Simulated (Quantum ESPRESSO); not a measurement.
Consider TiZnO3 (R3c).

```
CELL_PARAMETERS angstrom
2.57096 1.48434 4.65057
-2.57096 1.48434 4.65057
0.00000 -2.96868 4.65057
ATOMIC_POSITIONS crystal
Zn 0.72030 0.72030 0.72030
Zn 0.22030 0.22030 0.22030
Ti 0.99899 0.99899 0.99899
Ti 0.49899 0.49899 0.49899
O 0.27862 0.89393 0.63770
O 0.63770 0.27862 0.89393
O 0.89393 0.63770 0.27862
O 0.39393 0.77862 0.13770
O 0.13770 0.39393 0.77862
O 0.77862 0.13770 0.39393
```

Absorber: atom 3, with 3 O at 1.87 Å and 3 O at 2.16 Å (distorted octahedral, site symmetry 3). Method: Quantum ESPRESSO XSpectra, LDA, full core hole (charged cell), 10-atom cell with 5.1 Å between holes, 5×5×5 k points, dipole transitions, Lorentzian half width 0.47 eV up to 4 eV, rising linearly to 4 eV at 25 eV (counted from xe0, 0.6 eV below the zero used here).

Q: What does the Ti K edge look like?

Main maxima up to 30 eV above the zero (height): 2.0 eV (0.42), 4.6 eV (0.31) and 17.8 eV (2.15). A K edge sees empty p states. The first eV above the zero hold little dipole weight, as the lowest empty bands are of d character; the main edge, of 4p character, rises through 0.6 near 10 eV above the zero. The total-energy difference plus the lowest empty eigenvalue puts the zero at 4972.44 eV. One term is added: -22.68 eV, since the hole is spin-paired here and a spin-polarised one costs that much less in the free atom (computed apart). The photon energy is then 4949.76 eV. The tabulated edge of the element is 4966 eV. The functional and the charged cell's background leave an error in such absolute values: in the free atom LDA prices this hole 13.2 eV below PBE (computed apart), and PBE is itself good to a few eV.

The Ti K spectrum (energy from the lowest empty level; intensity scaled to a mean of 1 over the first 20 eV; the points at xe0, where the cut of filled states can leave a spike, are interpolated; polarised curves are means over the symmetry-equivalent atoms):

| E (eV) | isotropic | ε ⊥ c | ε ∥ c |
| --- | --- | --- | --- |
| -2.0 | 0.03 | 0.03 | 0.03 |
| -1.0 | 0.04 | 0.05 | 0.04 |
| 0.0 | 0.09 | 0.10 | 0.08 |
| 1.0 | 0.16 | 0.21 | 0.08 |
| 2.0 | 0.42 | 0.55 | 0.16 |
| 3.0 | 0.27 | 0.35 | 0.12 |
| 4.0 | 0.23 | 0.28 | 0.14 |
| 5.0 | 0.28 | 0.31 | 0.22 |
| 6.0 | 0.22 | 0.23 | 0.22 |
| 7.0 | 0.26 | 0.25 | 0.29 |
| 8.0 | 0.38 | 0.35 | 0.45 |
| 9.0 | 0.50 | 0.46 | 0.58 |
| 10.0 | 0.64 | 0.58 | 0.75 |
| 11.0 | 0.84 | 0.73 | 1.05 |
| 12.0 | 1.14 | 0.97 | 1.49 |
| 13.0 | 1.49 | 1.28 | 1.92 |
| 14.0 | 1.76 | 1.56 | 2.15 |
| 15.0 | 1.91 | 1.76 | 2.21 |
| 16.0 | 2.02 | 1.95 | 2.16 |
| 17.0 | 2.11 | 2.13 | 2.09 |
| 18.0 | 2.14 | 2.21 | 2.01 |
| 19.0 | 2.09 | 2.16 | 1.95 |
| 20.0 | 1.98 | 2.03 | 1.90 |
| 21.0 | 1.88 | 1.89 | 1.86 |
| 22.0 | 1.80 | 1.79 | 1.83 |
| 23.0 | 1.74 | 1.72 | 1.79 |
| 24.0 | 1.69 | 1.67 | 1.73 |
| 25.0 | 1.64 | 1.62 | 1.67 |
| 26.0 | 1.59 | 1.58 | 1.61 |
| 27.0 | 1.56 | 1.56 | 1.56 |
| 28.0 | 1.55 | 1.56 | 1.53 |
| 29.0 | 1.56 | 1.58 | 1.51 |
| 30.0 | 1.59 | 1.63 | 1.50 |
| 31.0 | 1.63 | 1.69 | 1.50 |
| 32.0 | 1.66 | 1.73 | 1.50 |

Quadrupole 1s→3d transitions, which feed the pre-edge, are not in the dipole spectrum. The holes are only 5.1 Å apart, so the shape is probably not converged with cell size; no larger cell was run here. Lifetime broadening is put in by hand, and intensities beyond about 20 eV depend on it and on the partial waves. The structure is a computed Materials Project entry and may be a hypothetical form.

Measured cost of this study's runs, whether or not they are used above (LDA, TiZnO3, 10 atoms, cutoff 47 Ry), on shared hosts:

| program | run | k-mesh | core hole | hardware | wall time |
| --- | --- | --- | --- | --- | --- |
| Quantum ESPRESSO's pw.x | SCF | 6×6×6 | – | 4 MPI ranks of AMD EPYC 9R14 (Zen 4) | 48 s |
| Quantum ESPRESSO's pw.x | SCF | 5×5×5 | FCH | 4 MPI ranks of AMD EPYC 9R14 (Zen 4) | 40 s |
| Quantum ESPRESSO's xspectra.x | a stored spectrum broadened anew | 5×5×5 | FCH | 1 thread of AMD EPYC 9R14 (Zen 4) | 4.4 s |

Each time is that of one step. Some steps read the files of earlier runs, which need not all be listed here.

[Banner, clock and machine lines of the logs are left out without a mark of their own.]

[Logs are printed without paths, hosts, clocks, repeated set-up lines and the standing remarks that a program may print on its own settings, such as how far it seeks lower states.]

[Hosts, paths, dates, database ids (printed as entryN), source tags and the programs' standing remarks are cut or masked in the printed files.]

[Lists of maxima count a maximum above −3 eV only where it reaches 4 % of the highest in the window and stands out from its surroundings by 2 % of it (1.5 % where it reaches 55 %); shoulders and weaker maxima are passed over, and of the rest the first, up to two pre-edge ones and the few strongest are named.]

[This study's Quantum ESPRESSO runs used version 7.5.]
